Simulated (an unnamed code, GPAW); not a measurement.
# SnS2 (model structure) sheet: optical absorption

A sheet has no bulk dielectric constant, so the results for SnS2 (model structure) are given per area. The structure is a model built here, which may or may not match a known phase. The cell is first relaxed with the unnamed code.

Method: DFT, revPBE, plane-wave PAW (GPAW data sets), scalar-relativistic, RPA, optical limit, in GPAW 26.7.0.

## Step 1: Starting point

The cell holds 3 atoms: 1 Sn and 2 S. Its edges and angles: a = 3.668 Å, b = 3.668 Å, c = 29.711 Å, α = 90.0°, β = 90.0°, γ = 90.0°. All Ge replaced by Sn in a single layer of GeS2. Vacuum lies along c. The height across the vacuum is the one that the program set for its solve, not the one typed.

Structure file:

```cif
data_structure
_symmetry_space_group_name_H-M 'P 1'
_symmetry_Int_Tables_number 1
_cell_length_a 3.6681
_cell_length_b 3.6681
_cell_length_c 29.7112
_cell_angle_alpha 90.000
_cell_angle_beta 90.000
_cell_angle_gamma 90.000
_cell_volume 399.75
loop_
_atom_site_label
_atom_site_type_symbol
_atom_site_fract_x
_atom_site_fract_y
_atom_site_fract_z
_atom_site_occupancy
Sn1 Sn 0.00000 0.50000 0.31655 1
S2 S 0.00000 0.00000 0.36629 1
S3 S 0.50000 0.50000 0.26681 1
```

## Step 2: Relaxation

Spectra hang on bond lengths, so the cell is first brought to its minimum.

This step: DFT, revPBE, plane-wave PAW, default files, scalar-relativistic, relaxation (unnamed code).

Contents of input.yaml:

```yaml
crystal:
  lattice:
    - [3.66805766, 0.0, 0.0]
    - [0.0, 3.66805766, 0.0]
    - [0.0, 0.0, 18.80997154]
  atoms:
    - { symbol: Sn, position: [0.0, 0.5, 0.5] }
    - { symbol: S, position: [0.0, 0.0, 0.57856416] }
    - { symbol: S, position: [0.5, 0.5, 0.42143584] }
  periodic: [true, true, false]
kpoints:
  mp_grid: { grid: [6, 6, 1] }
scf:
  occupations: { method: fermi_dirac, width: 0.05 }
hamiltonian:
  xc: revpbe
output:
  forces: true
  stress: true
relax:
  f_tol: 0.02
  max_steps: 50
  cell: {}
```

On the command line:

```sh
$ dft run input.yaml --threads 1 --pin off --max-ram 4096MiB --backend cpu --events-out ev --progress --plain --runs-dir out
```

Numbers of over 12 decimals in the logs are rounded to 6 here.

Output:

```text
Warning: crystal.periodic: the lattice vector that does not repeat stood 0.000° off the slab's normal, 18.810 Å along it as the deck builds it. The run solves the slab on a vector along the normal, 29.711 Å long, with every atom where it was (on the deck's vector they left 15.85 Å outside them, and the widest stretch free of ions among them is 1.48 Å). A fractional position that the run reports is one of the run's ce [...]
crystal.periodic: the lattice vector that does not repeat stood 0.000° off the slab's normal, 18.810 Å along it as the deck builds it. The run solves the slab on a vector along the normal, 29.711 Å long, with every atom where it was (on the deck's vector they left 15.85 Å outside them, and the widest stretch free of ions among them is 1.48 Å). A fractional position that the run reports is one of the run's cell, which [...]
Engine: dft, aarch64-unknown-linux-gnu
Pseudopotentials: kind: paw
Pseudopotential: Sn, paw, valence charge 14, recommended cutoff 420 eV (normal), Sn.paw
Pseudopotential: S, paw, valence charge 6, recommended cutoff 420 eV (normal), S.paw
Functional definition: revPBE
  parameter kappa = 1.245
  parameter beta = 0.066725
  exchange = pbe_x(kappa = kappa, mu = beta*pi^2/3)
  correlation = pbe_c(beta = beta)
Crystal: 3 atoms, lattice volume = 399.753 Å³
Basis set: ecut = 420 eV, 7819 PW (Γ), exchange–correlation on 50×50×400 points (8 copies of the dense FFT grid, shifted against one another)
Bands: 17, of which v1, the nominal top of the filled ones, is band 13 counted from 1 (12 counted from 0)
Symmetry: 8 space group operations
Space group: P-4m2 (ITA 115), of the structure as read, at distance tolerance 7.4e-5 Å
k-points: 10 of 36
Non-local potential: Sn, projectors of the file, l = 0: 2, l = 1: 2, l = 2: 2, l = 3: 2
Non-local potential: S, projectors of the file, l = 0: 2, l = 1: 2, l = 2: 2
PAW form: soft (Blöchl's): semilocal exchange-correlation on the pseudo side does not see the compensation charge
PAW frozen core: Sn, regenerated for the run's functional, and the local potential with it (the file was generated under x = pbe(κ = 0.804, μ = 0.219515), c = pbe(β = 0.066725))
PAW frozen core: S, regenerated for the run's functional, and the local potential with it (the file was generated under x = pbe(κ = 0.804, μ = 0.219515), c = pbe(β = 0.066725))
PAW one-centre angular grid: Sn, 590 points (default); XC on 64 Gauss nodes
PAW one-centre angular grid: S, 110 points (default); XC on 64 Gauss nodes
Initial density: superposition of atomic densities (neutral atoms: chi_scale 0, normalization atom), corrected by the library's trained network
Initial wavefunctions: pseudopotential atomic-orbital guess
Functional: x = revpbe(κ = 1.245, μ = 0.219515), c = pbe(β = 0.066725)
SCF iter   1: F=—  HF=-7840.237817 eV  |F-HF|=—  |Δ(HF+E_count)|=         —  Δρ=9.57e-4  dr2=4.10e-3  ethr=1.77e-3  ⟨swp⟩=12.9  Hψ=1578  notcnv=0
preconditioner: auto → Resta (q_TF=auto, 1.730 Å⁻¹)  ε∞=1.6  [insulator: Δε(μ)=1.898 eV  Ē_g=9.822 eV  σ=0.050 eV  W_gap=1.00  n_scr=28 (ndim 8)  ℏωp=7.4 eV  f_vac=0.777  D(μ)=0.00/eV (n_scr^D=0)  ε∞_Penn≈1.6  vacuum switching on, ρ_ref=7.0e-3 e/Å³]
SCF iter   2: F=—  HF=-7840.238352 eV  |F-HF|=—  |Δ(HF+E_count)|=   5.35e-4  Δρ=4.85e-4  dr2=8.07e-4  ethr=1.58e-5  ⟨swp⟩=3.6  Hψ=484  notcnv=0
SCF iter   3: F=—  HF=-7840.239161 eV  |F-HF|=—  |Δ(HF+E_count)|=   8.09e-4  Δρ=2.15e-4  dr2=1.64e-4  ethr=3.10e-6  ⟨swp⟩=2.3  Hψ=275  notcnv=0
SCF iter   4: F=—  HF=-7840.239739 eV  |F-HF|=—  |Δ(HF+E_count)|=   5.78e-4  Δρ=4.18e-5  dr2=7.04e-6  ethr=6.30e-7  ⟨swp⟩=3.2  Hψ=328  notcnv=0
SCF iter   5: F=—  HF=-7840.239607 eV  |F-HF|=—  |Δ(HF+E_count)|=   1.32e-4  Δρ=1.86e-5  dr2=1.27e-6  ethr=2.71e-8  ⟨swp⟩=3.1  Hψ=349  notcnv=0
SCF iter   6: F=—  HF=-7840.239609 eV  |F-HF|=—  |Δ(HF+E_count)|=   1.73e-6  Δρ=4.14e-6  dr2=1.06e-7  ethr=4.90e-9  ⟨swp⟩=2.6  Hψ=285  notcnv=0
SCF iter   7: F=-7840.239609 eV  HF=-7840.239609 eV  |F-HF|=7.39e-9  |Δ(HF+E_count)|=   3.07e-9  Δρ=1.10e-6  dr2=7.96e-9  ethr=3.85e-10  ⟨swp⟩=6.1  Hψ=733  notcnv=0
SCF 1 converged in 7 iterations: F = -7840.239609 eV  dr2 = 7.96e-9
  greatest PAW one-centre occupation: 0.991 electrons in one spin orbital (limit 2), on the Sn atom at site 0 (counted from 0), in its partial waves of l = 2
relax step   1: F+E_penalty+E_count = -7840.23960894 eV  Δ(F+E_penalty+E_count) = +0.000e0 eV  max|allowed force component| = 1.405e0 eV/Å  Δτ_max = 0.0000 Å  P = +4.651 N/m  Ω = 399.753 Å³  fix = [c, alpha, beta]  reactions: c +0.000 N/m  (7 SCF iters, dr2 threshold 1.00e-7 eV, accepted)
Crystal: 3 atoms, lattice volume = 415.922 Å³
Basis set: ecut = 420 eV, 8107 PW (Γ), exchange–correlation on 50×50×400 points (8 copies of the dense FFT grid, shifted against one another)
Initial density: handed on by an earlier stage of this run
Initial wavefunctions: those handed on with the density
iter 1 solved again at ethr=1.79e-4 eV; its pass at ethr=3.10e-3 eV (dr2=4.66e-2 eV) is discarded
SCF iter   1: F=—  HF=-7840.454639 eV  |F-HF|=—  |Δ(HF+E_count)|=         —  Δρ=2.69e-3  dr2=4.71e-2  ethr=1.79e-4  ⟨swp⟩=2.1  Hψ=1426  notcnv=0
preconditioner: auto → Resta (q_TF=auto, 1.719 Å⁻¹)  ε∞=1.6  [insulator: Δε(μ)=1.499 eV  Ē_g=9.240 eV  σ=0.050 eV  W_gap=1.00  n_scr=28 (ndim 8)  ℏωp=7.3 eV  f_vac=0.771  D(μ)=0.00/eV (n_scr^D=0)  ε∞_Penn≈1.6  vacuum switching on, ρ_ref=6.2e-3 e/Å³]
SCF iter   2: F=—  HF=-7840.442861 eV  |F-HF|=—  |Δ(HF+E_count)|=   1.18e-2  Δρ=1.10e-3  dr2=4.45e-3  ethr=1.79e-4  ⟨swp⟩=2.3  Hψ=273  notcnv=0
SCF iter   3: F=—  HF=-7840.443033 eV  |F-HF|=—  |Δ(HF+E_count)|=   1.72e-4  Δρ=4.98e-4  dr2=9.39e-4  ethr=1.71e-5  ⟨swp⟩=2.8  Hψ=291  notcnv=0
SCF iter   4: F=—  HF=-7840.443173 eV  |F-HF|=—  |Δ(HF+E_count)|=   1.40e-4  Δρ=1.67e-4  dr2=1.02e-4  ethr=3.61e-6  ⟨swp⟩=2.4  Hψ=252  notcnv=0
SCF iter   5: F=—  HF=-7840.443139 eV  |F-HF|=—  |Δ(HF+E_count)|=   3.37e-5  Δρ=3.32e-5  dr2=4.23e-6  ethr=3.91e-7  ⟨swp⟩=3.1  Hψ=281  notcnv=0
SCF iter   6: F=-7840.443146 eV  HF=-7840.443146 eV  |F-HF|=1.98e-7  |Δ(HF+E_count)|=   6.92e-6  Δρ=6.14e-6  dr2=2.05e-7  ethr=1.15e-9  ⟨swp⟩=5.1  Hψ=955  notcnv=0
SCF 2 converged in 6 iterations: F = -7840.443146 eV  dr2 = 2.05e-7
relax step   2: F+E_penalty+E_count = -7840.44314623 eV  Δ(F+E_penalty+E_count) = -2.035e-1 eV  max|allowed force component| = 2.273e-1 eV/Å  Δτ_max = 0.1066 Å  P = +0.846 N/m  Ω = 415.922 Å³  energy of the carried Pulay correction = -8.469e-4 eV  fix = [c, alpha, beta]  reactions: c +0.000 N/m  (6 SCF iters, dr2 threshold 3.00e-7 eV, accepted)
Crystal: 3 atoms, lattice volume = 429.499 Å³
Basis set: ecut = 420 eV, 8379 PW (Γ), exchange–correlation on 50×50×400 points (8 copies of the dense FFT grid, shifted against one another)
iter 1 solved again at ethr=1.90e-5 eV; its pass at ethr=3.10e-3 eV (dr2=4.95e-3 eV) is discarded
SCF iter   1: F=—  HF=-7840.469104 eV  |F-HF|=—  |Δ(HF+E_count)|=         —  Δρ=1.07e-3  dr2=5.22e-3  ethr=1.90e-5  ⟨swp⟩=3.1  Hψ=1449  notcnv=0
preconditioner: auto → Resta (q_TF=auto, 1.710 Å⁻¹)  ε∞=1.6  [insulator: Δε(μ)=1.439 eV  Ē_g=9.251 eV  σ=0.050 eV  W_gap=1.00  n_scr=36 (ndim 8)  ℏωp=7.2 eV  f_vac=0.775  D(μ)=0.00/eV (n_scr^D=0)  ε∞_Penn≈1.6  vacuum switching on, ρ_ref=6.2e-3 e/Å³]
SCF iter   2: F=—  HF=-7840.468017 eV  |F-HF|=—  |Δ(HF+E_count)|=   1.09e-3  Δρ=4.93e-4  dr2=9.27e-4  ethr=1.90e-5  ⟨swp⟩=2.2  Hψ=253  notcnv=0
SCF iter   3: F=—  HF=-7840.467932 eV  |F-HF|=—  |Δ(HF+E_count)|=   8.48e-5  Δρ=1.75e-4  dr2=2.91e-4  ethr=3.56e-6  ⟨swp⟩=3.4  Hψ=332  notcnv=0
SCF iter   4: F=—  HF=-7840.467772 eV  |F-HF|=—  |Δ(HF+E_count)|=   1.60e-4  Δρ=4.35e-5  dr2=5.61e-6  ethr=1.12e-6  ⟨swp⟩=2.1  Hψ=224  notcnv=0
SCF iter   5: F=-7840.467776 eV  HF=-7840.467776 eV  |F-HF|=1.26e-7  |Δ(HF+E_count)|=   3.74e-6  Δρ=6.81e-6  dr2=1.52e-7  ethr=1.15e-9  ⟨swp⟩=5.6  Hψ=1008  notcnv=0
SCF 3 converged in 5 iterations: F = -7840.467776 eV  dr2 = 1.52e-7
relax step   3: F+E_penalty+E_count = -7840.46777596 eV  Δ(F+E_penalty+E_count) = -2.463e-2 eV  max|allowed force component| = 2.930e-2 eV/Å  Δτ_max = 0.0381 Å  P = +0.266 N/m  Ω = 429.499 Å³  energy of the carried Pulay correction = -1.533e-3 eV  fix = [c, alpha, beta]  reactions: c +0.000 N/m  (5 SCF iters, dr2 threshold 3.00e-7 eV, accepted)
[...]
relax step   4: F+E_penalty+E_count = -7840.46933846 eV  Δ(F+E_penalty+E_count) = -1.562e-3 eV  max|allowed force component| = 3.348e-3 eV/Å  Δτ_max = 0.0103 Å  P = +0.034 N/m  Ω = 434.398 Å³  energy of the carried Pulay correction = -1.775e-3 eV  fix = [c, alpha, beta]  reactions: c +0.000 N/m  (5 SCF iters, dr2 threshold 1.06e-7 eV, accepted)
Basis set: ecut = 420 eV, 8483 PW (Γ), exchange–correlation on 54×54×400 points (8 copies of the dense FFT grid, shifted against one another)
Initial wavefunctions: pseudopotential atomic-orbital guess (no wavefunctions were taken with the density)
iter 1 solved again at ethr=1.70e-6 eV; its pass at ethr=3.10e-3 eV (dr2=4.41e-4 eV) is discarded
SCF iter   1: F=—  HF=-7840.471083 eV  |F-HF|=—  |Δ(HF+E_count)|=         —  Δρ=3.24e-5  dr2=7.39e-7  ethr=1.70e-6  ⟨swp⟩=4.0  Hψ=1999  notcnv=0
eigensolver tolerance schedule: the retry pair's looser diagonalisation over-reported the residual by 595.69 of it (diagonalisation noise at 0.48 of the residual, at the tolerance the schedule requests for it); recorded, not acted on — ethr = c·dr2/N_el stays at c = 1.0e-1
preconditioner: auto → Resta (q_TF=auto, 1.706 Å⁻¹)  ε∞=1.6  [insulator: Δε(μ)=1.434 eV  Ē_g=9.241 eV  σ=0.050 eV  W_gap=1.00  n_scr=36 (ndim 8)  ℏωp=7.1 eV  f_vac=0.775  D(μ)=0.00/eV (n_scr^D=0)  ε∞_Penn≈1.6  vacuum switching on, ρ_ref=6.2e-3 e/Å³]
SCF iter   2: F=—  HF=-7840.470988 eV  |F-HF|=—  |Δ(HF+E_count)|=   9.49e-5  Δρ=1.56e-5  dr2=1.64e-7  ethr=2.84e-9  ⟨swp⟩=3.9  Hψ=460  notcnv=0
SCF iter   3: F=—  HF=-7840.470993 eV  |F-HF|=—  |Δ(HF+E_count)|=   4.50e-6  Δρ=4.08e-6  dr2=1.13e-8  ethr=6.30e-10  ⟨swp⟩=2.7  Hψ=308  notcnv=0
SCF iter   4: F=—  HF=-7840.470993 eV  |F-HF|=—  |Δ(HF+E_count)|=   5.78e-7  Δρ=3.64e-7  dr2=3.91e-10  ethr=4.34e-11  ⟨swp⟩=2.8  Hψ=339  notcnv=0
SCF iter   5: F=—  HF=-7840.470993 eV  |F-HF|=—  |Δ(HF+E_count)|=   2.21e-9  Δρ=9.66e-8  dr2=5.97e-11  ethr=1.50e-12  ⟨swp⟩=3.7  Hψ=378  notcnv=0
SCF iter   6: F=-7840.470993 eV  HF=-7840.470993 eV  |F-HF|=9.46e-11  |Δ(HF+E_count)|=  5.88e-10  Δρ=2.55e-8  dr2=1.06e-11  ethr=1.00e-12  ⟨swp⟩=9.5  Hψ=1023  notcnv=0
SCF 5 converged in 6 iterations: F = -7840.470993 eV  dr2 = 1.06e-11
relax step   5: F+E_penalty+E_count = -7840.47099331 eV  Δ(F+E_penalty+E_count) = -1.655e-3 eV  max|allowed force component| = 1.958e-3 eV/Å  Δτ_max = 0.0000 Å  P = +0.034 N/m  Ω = 434.398 Å³  fix = [c, alpha, beta]  reactions: c +0.000 N/m  stress off target by 3.40e-2 N/m on what of the cell is left free  SCF on the basis re-selected at this cell (its energy is not comparable with the rows above)  (6 SCF iters)
basis re-selected at this cell: Δ(F+E_penalty+E_count) = -1.655e-3 eV, ΔP = -0.000 N/m vs the last step (what re-selecting the basis moved, of the pressure what is left beyond the Pulay correction that the steps carried, after the strain that the cell walked since its last selection, with what the two solves' SCF thresholds leave and, on support functions, any second-order correction that the steps lacked; it is no measure of the basis error at this ecutwfc). The dense FFT grid was sized anew with the basis: this SCF ran on 27×27×200 points, the steps before it on 25×25×200, so part of this shift can come from that change (see relax.cell in the input reference). [rest of the remark cut]
SCF converged after 6 iterations
Free energy (F): -7840.470993 eV
Harris-Foulkes:  -7840.470993 eV  (|F-HF|=9.46e-11)
Internal energy: -7840.470993 eV  (E = F + TS)
E sigma→0 (E₀):  -7840.470993 eV
Entropy (-TS):   -0.000000 eV (-0.000 meV/atom)
Fermi energy:    -5.351309 eV
--- Per-component energies (eV) ---
  E_band       = -451.814702
  E_kinetic    = 396.659516
  E_local      = -26919.248198  (includes V_loc(G=0)·N_el)
  E_nonlocal   = 25.377504
  E_hartree    = 13342.006196
  E_xc         = -574.210573
  E_vxc        = -266.028129  (∫ρ·V_xc dr)
  E_paw        = -5352.352013  (= ΣΔE_a)
  E_vpaw       = -372.587556  (= ΣTr[D̂ρ^β])
  E_aug_tail   = 0.000003  (compensation charges beyond the density's cutoff)
  E_ewald      = 11241.332584
  E_core_change = -0.036011  (= ΣΔE_core)
  E_smearing   = -0.000000  (= −TS)
  E_closure    = 0.000000  (closes the sum)
  Σ components = -7840.470993   (vs F -7840.470993, Δ=0.00e0)
--- Forces (eV/Å), atoms counted from 1 ---
  atom   1  Sn    -0.00000000     0.00000000    -0.00000000
  atom   2  S      0.00000000    -0.00000000     0.00195779
  atom   3  S      0.00000000    -0.00000000    -0.00195779
  max |Σ_I F_I| component: 2.57e-16 eV/Å
--- 2D stress c σ (N/m, compression-positive) ---
        0.033956       0.000000       0.000000
        0.000000       0.033956       0.000000
        0.000000       0.000000       0.000000
  P = ½ c Tr σ = 0.0340 N/m
--- Relaxed structure (4 steps of the walk, 4 accepted, 1 SCFs on fresh bases) ---
  F+E_penalty+E_count = -7840.47099331 eV   max|allowed force component| = 1.958e-3 eV/Å   (the final SCF, on the basis selected at the relaxed cell)
  cell:  # Å, volume = 434.3981 Å³
    - [3.823703, 0.0, 0]
    - [0.0, 3.823703, 0.0]
    - [0, 0.0, 29.711158]
  atoms:
    - { symbol: Sn, position: [0, 0.500000, 0.316547] }
    - { symbol: S, position: [0, 0.0, 0.368245] }
    - { symbol: S, position: [0.500000, 0.500000, 0.264849] }
```

It took 23 s on 1 thread of Arm Neoverse V2, shared host; peak memory 0.47 GiB.

With the open boundary the program solves in a cell lengthened to 29.7 Å along the normal; volumes below are of that cell.

The steps of the relaxation:

| step | energy less that of the first step (eV) | largest force component (eV/Å) | volume (Å³) |
| --- | --- | --- | --- |
| 1 | 0.0000 | 1.4054 | 399.75 |
| 2 | -0.2035 | 0.2273 | 415.92 |
| 3 | -0.2282 | 0.0293 | 429.50 |
| 4 | -0.2297 | 0.0033 | 434.40 |
| 5* | -0.2314 | 0.0020 | 434.40 |

Relaxation steps marked * repeat the geometry before them on a plane-wave basis chosen anew for their cell, so energy and pressure can jump there.

Forces are held to the 8 operations that the run works with; a distortion that breaks them can't arise in this run.

| cell as run | before | after | change |
| --- | --- | --- | --- |
| a (Å) | 3.668 | 3.824 | +4.2 % |
| b (Å) | 3.668 | 3.824 | +4.2 % |

The atoms that moved most (Å, along periodic axes as changes of fractional coordinates times the final cell, across vacuum about the mean position):

| atom | dx | dy | dz | length |
| --- | --- | --- | --- | --- |
| S2 | 0.000 | 0.000 | 0.058 | 0.058 |
| S3 | 0.000 | 0.000 | -0.058 | 0.058 |

Final coordinates:

```
Sn S
1.0
     3.82370    0.00000    0.00000
     0.00000    3.82370    0.00000
     0.00000    0.00000   29.71116
Sn S
1 2
Direct
  0.00000 0.50000 0.31655
  0.00000 0.00000 0.36825
  0.50000 0.50000 0.26485
```

The relaxation ends with a largest force component of 0.0020 eV/Å.

(Part 1 of 2 ends here.)

[Machine, clock and banner lines and Python warnings are left out of the logs.]

[Logs are printed without paths, hosts, clocks, repeated set-up lines and the standing remarks that a program may print on its own settings, such as how far it seeks lower states.]

[Hosts, paths, dates, database ids (printed as entryN), source tags and the programs' standing remarks are cut or masked in the printed files.]
